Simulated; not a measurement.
**Vibrations at H_i in CaWO4 (I4_1/a)**

Aim: the vibrational modes that H_i brings to CaWO4 (I4_1/a) at charge +1. Model: a cell of 48 host atoms with 1 H put in, relaxed beforehand.

Calculated with an electronic-structure code; plane-wave PAW DFT, r2SCAN; finite-displacement force constants among the atoms nearest to a defect, the others at rest.

### Step 1. The starting structure

The cell holds 49 atoms: 8 Ca, 8 W, 32 O and 1 H. Cell: a = 7.415 Å, b = 7.415 Å, c = 11.342 Å, α = 90.0°, β = 90.0°, γ = 90.0°. It derives from CaWO4 (space group I4_1/a). Nearest the centre at fractional (0.250, 0.250, 0.035): H49 at 1.16 Å, O21 at 1.87 Å, O37 at 2.01 Å, O17 at 2.12 Å, O33 at 2.18 Å, O42 at 2.28 Å, O46 at 2.33 Å, W16 at 2.65 Å. The cell carries charge +1.

The cell's shortest repeat is 7.4 Å.

### Step 2. Vibrational modes, charge +1

Forces under small displacements give the force constants. A mode that lives on the defect needs only the atoms around it, at up to six displacements each.

The 8 atoms nearest to the defect's light atom are displaced in turn, the others stay at rest.

phon.qp1/input.yaml reads:

```yaml
crystal:
  lattice:
    - [5.24312299, 5.24312299, 0.0]
    - [-5.24312299, 5.24312299, 0.0]
    - [0.0, 0.0, 11.3422883]
  atoms:
    - { symbol: Ca, position: [0.2480690847, 0.24458370169, 0.74957930736] }
    - { symbol: Ca, position: [0.24981121067, 0.75570116451, 0.24647119518] }
    - { symbol: Ca, position: [0.73773050476, 0.24816970268, 0.2486499494] }
    - { symbol: Ca, position: [0.75020685497, 0.74650719896, 0.74435680763] }
    - { symbol: Ca, position: [-0.00508656982, -0.00666112209, 0.50292750107] }
    - { symbol: Ca, position: [-0.00501562361, 0.50246497979, -0.00494882284] }
    - { symbol: Ca, position: [0.50641712313, -0.02239949364, -0.01223944157] }
    - { symbol: Ca, position: [0.50202372315, 0.50214605882, 0.49972964119] }
    - { symbol: W, position: [0.21565601959, 0.25768921952, 0.27099374013] }
    - { symbol: W, position: [0.25048122907, 0.74467886931, 0.74653017776] }
    - { symbol: W, position: [0.74967194894, 0.24657653695, 0.7448557223] }
    - { symbol: W, position: [0.74808218284, 0.74996958075, 0.2490512156] }
    - { symbol: W, position: [-0.00408546253, -0.00210044493, -0.00478808296] }
    - { symbol: W, position: [0.00485684507, 0.49983421388, 0.49745943765] }
    - { symbol: W, position: [0.49567365759, -0.00050196371, 0.49828104389] }
    - { symbol: W, position: [0.49611077049, 0.50203688985, -0.00608950617] }
    - { symbol: O, position: [0.04132766086, 0.19742968418, 0.91161580299] }
    - { symbol: O, position: [0.04476016275, 0.69959319896, 0.4157880097] }
    - { symbol: O, position: [0.53294276637, 0.19711435459, 0.40960564111] }
    - { symbol: O, position: [0.54644574752, 0.69587417002, 0.90523354347] }
    - { symbol: O, position: [0.44123475466, 0.28597977348, 0.93029478277] }
    - { symbol: O, position: [0.45500220348, 0.8033165909, 0.4113444771] }
    - { symbol: O, position: [0.98092820968, 0.30355026502, 0.40032675523] }
    - { symbol: O, position: [0.95017142383, 0.79856377097, 0.91092392408] }
    - { symbol: O, position: [0.19494730007, 0.04448735516, 0.34136587378] }
    - { symbol: O, position: [0.21295899272, 0.54800682305, 0.8354908225] }
    - { symbol: O, position: [0.70449958295, 0.04989484031, 0.83061644942] }
    - { symbol: O, position: [0.70650404984, 0.55079293479, 0.33482176364] }
    - { symbol: O, position: [0.29135172693, 0.45916108181, 0.34037476852] }
    - { symbol: O, position: [0.29075895225, 0.94235338322, 0.83228524161] }
    - { symbol: O, position: [0.78491121263, 0.44077822211, 0.83548979898] }
    - { symbol: O, position: [0.79378620711, 0.94805860526, 0.33409513269] }
    - { symbol: O, position: [0.04449240017, 0.30168317057, 0.16790996795] }
    - { symbol: O, position: [0.050329466, 0.78616413805, 0.66261961978] }
    - { symbol: O, position: [0.54865785491, 0.29368099708, 0.66361192034] }
    - { symbol: O, position: [0.55250656328, 0.79723133626, 0.16196393743] }
    - { symbol: O, position: [0.41854939016, 0.205699442, 0.17102140011] }
    - { symbol: O, position: [0.4480668193, 0.70563513124, 0.65994387172] }
    - { symbol: O, position: [0.94838924328, 0.20641391083, 0.65866085554] }
    - { symbol: O, position: [0.94434097133, 0.7045328914, 0.16277857343] }
    - { symbol: O, position: [0.19852176589, 0.45727954844, 0.58562232356] }
    - { symbol: O, position: [0.19309670326, 0.95667623415, 0.08101721141] }
    - { symbol: O, position: [0.68565609732, 0.45527695162, 0.08519535553] }
    - { symbol: O, position: [0.69500291111, 0.95838462677, 0.58325031275] }
    - { symbol: O, position: [0.29928950497, 0.04119726297, 0.58509378038] }
    - { symbol: O, position: [0.30397880372, 0.55152500544, 0.08206024353] }
    - { symbol: O, position: [0.80057790601, 0.04765244817, 0.08235408901] }
    - { symbol: O, position: [0.80434581588, 0.53424457748, 0.58122829848] }
    - { symbol: H, position: [0.38086263717, 0.23261565425, 0.09026981281] }
  host:
    repeats: [1, 1, 1]
    atoms:
      - { symbol: Ca, position: [0.25, 0.25, 0.75] }
      - { symbol: Ca, position: [0.25, 0.75, 0.25] }
      # ... 46 more atoms of the perfect host
total_charge: 1
basis:
  ecutwfc: 500
  xc_grid: 2
hamiltonian:
  xc: r2scan
kpoints:
  mp_grid: { grid: [1, 1, 1] }
scf:
  occupations: { method: fermi_dirac, width: 0.01 }
  max_iter: 80
output: {}
checkpoint:
  read: "../qp1.relax_smeared.run"
  write: "../phon.qp1.run"
  compress: false
  write_wavefunctions: false
  write_every: 100000
phonons:
  supercell: [1, 1, 1]
  displaced_sites: [6, 8, 15, 20, 36, 41, 45, 48]
```

Started as:

```sh
$ dft run input.yaml --threads 4 --pin off --max-ram 7536MiB --backend cpu --events-out ev --progress --plain --runs-dir out
```

Numbers of over 12 decimals in the logs are rounded to 6 here.

The program printed:

```text
[... repeated set-up lines and file paths are left out, and long positions are rounded to six places ...]
Warning: basis.xc_grid 2: finite-displacement phonons take 5 at the least, and a number is run as typed, so the frequencies can be off [figures from the program's tests cut]
Engine: dft, x86_64-unknown-linux-gnu
Pseudopotentials: kind: paw
Pseudopotential: Ca, paw, valence charge 10, recommended cutoff 500 eV (meta_gga), Ca.paw
Pseudopotential: W, paw, valence charge 14, recommended cutoff 500 eV (meta_gga), W.paw
Pseudopotential: O, paw, valence charge 6, recommended cutoff 500 eV (meta_gga), O.paw
Pseudopotential: H, paw, valence charge 1, recommended cutoff 500 eV (meta_gga), H.paw
Functional definition: r2SCAN
  parameter k0 = 0.174
  parameter k1 = 0.065
  parameter a1 = 4.9479
  exchange = r2scan_x(k0 = k0, k1 = k1, a1 = a1)
  correlation = r2scan_c
Crystal: 49 atoms, lattice volume = 623.607 Å³
Basis set: ecut = 500 eV, 15865 PW (Γ), exchange–correlation on 120×120×180 points (8 copies of the dense FFT grid, shifted against one another)
Bands: 241, of which v1, the nominal top of the filled ones, is band 192 counted from 1 (191 counted from 0)
Symmetry: 1 space group operations
k-points: 1
Non-local potential: Ca, projectors of the file, l = 0: 3, l = 1: 2, l = 2: 2
Non-local potential: W, projectors of the file, l = 0: 3, l = 1: 2, l = 2: 2, l = 3: 1
Non-local potential: O, projectors of the file, l = 0: 2, l = 1: 2, l = 2: 1
Non-local potential: H, projectors of the file, l = 0: 2, l = 1: 1
PAW form: soft (Blöchl's): semilocal exchange-correlation on the pseudo side does not see the compensation charge
PAW frozen core: Ca, regenerated for the run's functional (the file was generated under x = pbe(κ = 0.804, μ = 0.219515), c = pbe(β = 0.066725))
PAW frozen core: W, regenerated for the run's functional (the file was generated under x = pbe(κ = 0.804, μ = 0.219515), c = pbe(β = 0.066725))
PAW frozen core: O, regenerated for the run's functional (the file was generated under x = pbe(κ = 0.804, μ = 0.219515), c = pbe(β = 0.066725))
PAW one-centre angular grid: Ca, 302 points (default); XC on 160 Gauss nodes
PAW one-centre angular grid: W, 590 points (default); XC on 160 Gauss nodes
PAW one-centre angular grid: O, 302 points (default); XC on 160 Gauss nodes
PAW one-centre angular grid: H, 302 points (default); XC on 160 Gauss nodes
Initial density: read from a saved state, or passed on in memory by an earlier SCF of this step, an earlier step, the calling program or the single point that the run made first
Initial wavefunctions: those read from a saved state, or passed on in memory by an earlier step or the calling program
Functional: x = r2scan, c = r2scan; τ floored in thin density (d = 2e-4 eV/Å³)
iter 1 solved again at ethr=4.80e-12 eV; its pass at ethr=3.10e-3 eV (dr2=1.84e-8 eV) is discarded
SCF iter   1: F=—  HF=-116025.304971 eV  |F-HF|=—  |Δ(HF+E_count)|=         —  Δρ=1.89e-6  dr2=1.83e-8  dr2_τ=2.74e-9  ethr=4.80e-12  ⟨swp⟩=1.0  Hψ=672  notcnv=0
preconditioner: auto → Resta (q_TF=auto, 2.516 Å⁻¹)  ε∞=4.1  [insulator: Δε(μ)=3.726 eV  Ē_g=14.810 eV  σ=0.010 eV  W_gap=1.00  n_scr=152 (ndim 8)  ℏωp=25.9 eV  f_vac=0.043  D(μ)=0.00/eV (n_scr^D=0)  ε∞_Penn≈4.1]
SCF iter   2: F=—  HF=-116025.304971 eV  |F-HF|=—  |Δ(HF+E_count)|=   4.95e-9  Δρ=1.14e-6  dr2=7.71e-9  dr2_τ=8.91e-10  ethr=4.77e-12  ⟨swp⟩=1.0  Hψ=241  notcnv=0
SCF iter   3: F=—  HF=-116025.304971 eV  |F-HF|=—  |Δ(HF+E_count)|=   4.70e-9  Δρ=8.72e-7  dr2=4.94e-9  dr2_τ=9.02e-10  ethr=2.01e-12  ⟨swp⟩=2.0  Hψ=393  notcnv=0
SCF iter   4: F=—  HF=-116025.304971 eV  |F-HF|=—  |Δ(HF+E_count)|=  4.80e-10  Δρ=1.08e-7  dr2=5.26e-11  dr2_τ=1.57e-10  ethr=1.00e-12  ⟨swp⟩=4.0  Hψ=1112  notcnv=0
[...]
SCF 10 converged in 5 iterations: F = -116025.304815 eV  dr2 = 5.32e-12
[...]
SCF 11 converged in 10 iterations: F = -116025.304765 eV  dr2 = 2.05e-12
[...]
SCF 12 converged in 5 iterations: F = -116025.304773 eV  dr2 = 5.15e-12
[...]
SCF 13 converged in 11 iterations: F = -116025.304803 eV  dr2 = 3.65e-13
[...]
SCF 14 converged in 5 iterations: F = -116025.304796 eV  dr2 = 5.32e-12
[...]
SCF 46 converged in 5 iterations: F = -116025.304949 eV  dr2 = 1.15e-12
[...]
SCF 47 converged in 9 iterations: F = -116025.304948 eV  dr2 = 2.86e-12
[...]
SCF 48 converged in 5 iterations: F = -116025.304954 eV  dr2 = 1.30e-12
[...]
SCF 49 converged in 10 iterations: F = -116025.304950 eV  dr2 = 5.50e-13
[...]
SCF 50 converged in 5 iterations: F = -116025.304948 eV  dr2 = 1.18e-12
SCF converged after 2 iterations
Free energy (F): -116025.304971 eV
Harris-Foulkes:  -116025.304971 eV  (|F-HF|=2.91e-11)
Internal energy: -116025.304971 eV  (E = F + TS)
E sigma→0 (E₀):  -116025.304971 eV
Fermi energy:    8.860843 eV
--- Per-component energies (eV) ---
  E_band       = -3529.329086
  E_kinetic    = 11450.512346
  E_local      = -25635.630161  (includes V_loc(G=0)·N_el)
  E_nonlocal   = 2019.410749
  E_hartree    = 8974.561959
  E_xc         = -5431.927562
  E_vxc        = -7010.211506  (∫ρ·V_xc dr)
  E_paw        = -80766.944700  (= ΣΔE_a)
  E_vpaw       = -2724.774734  (= ΣTr[D̂ρ^β])
  E_aug_tail   = 0.032002  (compensation charges beyond the density's cutoff)
  E_vtau       = 422.208308  (kinetic-family band-sum trace: ∫τ·v_τ [+ j·A + Jᵃ·Aᵃ] dr)
  E_ewald      = -26627.828583
  E_core_change = -7.491022  (= ΣΔE_core)
  E_smearing   = -0.000000  (= −TS)
  E_closure    = -0.000000  (closes the sum)
  E_deformation_potential = 16.927599  (in the stress; not in F)
  Σ components = -116025.304971   (vs F -116025.304971, Δ=0.00e0)
--- Forces (eV/Å), atoms counted from 1 ---
  atom   1  Ca    -0.00059671    -0.00021388    -0.00034774
  atom   2  Ca    -0.00030209    -0.00068423     0.00078217
  [... 6 atoms left out ...]
  atom   9  W     -0.00474152    -0.00156956     0.00147155
  [... 3 atoms left out ...]
  atom  13  W     -0.00244294    -0.00233403    -0.00113487
  [... 2 atoms left out ...]
  atom  16  W     -0.00365426     0.00217901    -0.00084485
  atom  17  O     -0.00043914     0.00034696     0.00032118
  [... 3 atoms left out ...]
  atom  21  O      0.00218518    -0.00136732    -0.00081757
  [... 11 atoms left out ...]
  atom  33  O      0.00159151     0.00199231     0.00168711
  [... 3 atoms left out ...]
  atom  37  O      0.00484050     0.00062630    -0.00226341
  [... 4 atoms left out ...]
  atom  42  O      0.00201421     0.00118873     0.00115334
  [... 3 atoms left out ...]
  atom  46  O      0.00066427    -0.00060477     0.00076249
  [... 2 atoms left out ...]
  atom  49  H     -0.00305955     0.00122961    -0.00051413
  max |Σ_I F_I| component: 1.40e-3 eV/Å
--- Band table (eV) ---
  k-point 0: bands = ["-69.0375", "-68.5432", "-68.4422", "-68.3351", [... 233 left out ...] "15.3347", "15.3959", "15.4084", "15.4659"]
--- Phonons: 48 displaced members + reference (amplitude 0.0025 Å, Σ member SCF iterations 344) ---
  symmetry images taken by strict's conditions (phonons.symmetry_images: auto; settled by no image being taken that strict refuses)
  force constants formed among 8 of 49 sites (Ca 6, W 8, W 15, O 20, O 36, O 41, O 45, H 48); the other 41 at rest. The modes move the named sites alone.
  the frequencies, the zero-point energy and the sums are of the block with the acoustic sum rule laid on its rows. Row sums over every site: 2.3e-2 eV/Å² at the most
  transpose residual: 5.6e-4 eV/Å²
  largest component of a force at the reference: 4.8e-3 eV/Å on a named site, 3.4e-3 eV/Å on a site at rest
  frequencies among the named sites at Γ of the cell (cm⁻¹): 106.42 139.66 183.22 193.94 208.05 217.82 232.40 247.89 257.94 278.32 288.32 312.17 317.44 329.46 351.50 370.44 384.58 641.51 756.46 799.05 825.43 866.29 1024.59 3446.28
  unstable modes among the named sites: 0
  frequencies as built, with no sum rule (cm⁻¹): 106.48 139.70 183.67 194.04 208.46 217.85 232.42 247.93 258.01 278.33 288.37 312.14 317.43 329.49 351.53 370.43 384.63 641.54 756.47 799.08 825.45 866.31 1024.59 3446.25
  zero-point energy: 0.792209 eV/cell   skipped modes (ω ≤ 0): 0
  not written: the harmonic force-constant file, the file of eigenvectors (these modes' are written with the force constants), the density of states and the dispersion, which are of every site
```

The job ended after 3.4 min (4 threads of Intel Xeon Platinum 8375C at 2.90GHz (Ice Lake), shared host; peak memory 1.2 GiB).

Frequencies (cm⁻¹): 106, 140, 183, 194, 208, 218, 232, 248, 258, 278, 288, 312, 317, 329, 352, 370, 385, 642, 756, 799, 825, 866, 1025, 3446.

The highest modes, neighbours within 0.3 cm⁻¹ together, with the atoms that hold the largest share of the mass-weighted motion:

| mode (cm⁻¹) | modes | mostly on | share |
| --- | --- | --- | --- |
| 3446 | 1 | H49 | 0.94 |
| 1025 | 1 | H49 | 0.93 |
| 866 | 1 | 3 O atoms | 0.93 |
| 825 | 1 | O42 | 0.80 |
| 799 | 1 | 2 O atoms | 0.82 |
| 756 | 1 | H49 | 0.75 |
| 642 | 1 | O37 | 0.89 |
| 385 | 1 | 3 O atoms | 0.85 |
| 370 | 1 | 4 O atoms | 0.73 |
| 352 | 1 | 3 O atoms | 0.67 |
| 329 | 1 | W9 | 0.46 |
| 317 | 1 | W9 | 0.69 |

Displacements in the mode at 3446 cm⁻¹, the longest set to 1:

| atom | x | y | z |
| --- | --- | --- | --- |
| H49 | -0.34 | -0.06 | -0.94 |
| O37 | 0.02 | 0.00 | 0.06 |

The same force constants with one atom's mass changed (harmonic; one of equivalent atoms and modes; a selection: the three modes with most weight on each atom were tried, and rows pass where the shift fits the atom's share). 0.113 u is the muon, whose zero-point motion makes the harmonic value poor.

| atom | mass (u) | new mass (u) | mode (cm⁻¹) | with the new mass (cm⁻¹) | old over new |
| --- | --- | --- | --- | --- | --- |
| H49 | 1.008 | 0.113 | 3446 | 10001 | 0.345 |
| H49 | 1.008 | 0.113 | 1025 | 2988 | 0.343 |
| H49 | 1.008 | 2.014 | 3446 | 2510 | 1.373 |
| H49 | 1.008 | 2.014 | 1025 | 728 | 1.407 |
| H49 | 1.008 | 3.016 | 3446 | 2110 | 1.633 |
| H49 | 1.008 | 3.016 | 756 | 470 | 1.608 |
| O21 | 15.999 | 17.999 | 799 | 770 | 1.038 |
| O37 | 15.999 | 17.999 | 642 | 609 | 1.054 |
| O21 | 15.999 | 17.999 | 370 | 363 | 1.019 |
| O37 | 15.999 | 17.999 | 352 | 346 | 1.016 |
| O21 | 15.999 | 17.999 | 312 | 304 | 1.027 |
| O37 | 15.999 | 17.999 | 218 | 214 | 1.020 |

### Step 3. Summary of results

* atoms displaced: 8
* highest modes: 3446, 1025, 866, 825 cm⁻¹
* highest mode lies on: H49, share 0.94

In words: The highest mode among the displaced atoms lies at 3446 cm⁻¹, with a share of 0.94 on H49. In the relaxed cell the nearest neighbours of H49 are O37 at 0.98 Å, O21 at 1.91 Å and W9 at 2.40 Å. The host's own highest mode isn't part of this session. A mode that lies inside the host's spectrum is discrete here only because the far atoms are held, so locality is settled only for modes far above it, such as stretches of hydrogen. Deuterium moves the 3446 cm⁻¹ mode to 2510 cm⁻¹, a ratio of 1.373 against √2 = 1.414 for a hydrogen on a fixed wall. These values are harmonic: anharmonicity lowers a free stretch of hydrogen by some per cent, and for hydrogen in a short hydrogen bond or a bridge it is much larger. Limits: harmonic modes at zero temperature, the far atoms held, one cell of 49 atoms sampled at the zone centre, and r2SCAN's own bond lengths, which move frequencies by a few per cent. The run warns that the grid of the exchange–correlation energy is coarse for finite displacements.

[Logs are printed without paths, hosts, clocks, repeated set-up lines and the standing remarks that a program may print on its own settings, such as how far it seeks lower states.]

[Hosts, paths, dates, database ids (printed as entryN), source tags and the programs' standing remarks are cut or masked in the printed files.]

[For some hosts the program warned that the k-mesh of the response run may be too coarse for force constants and the static dielectric constant; such warnings are not shown here.]
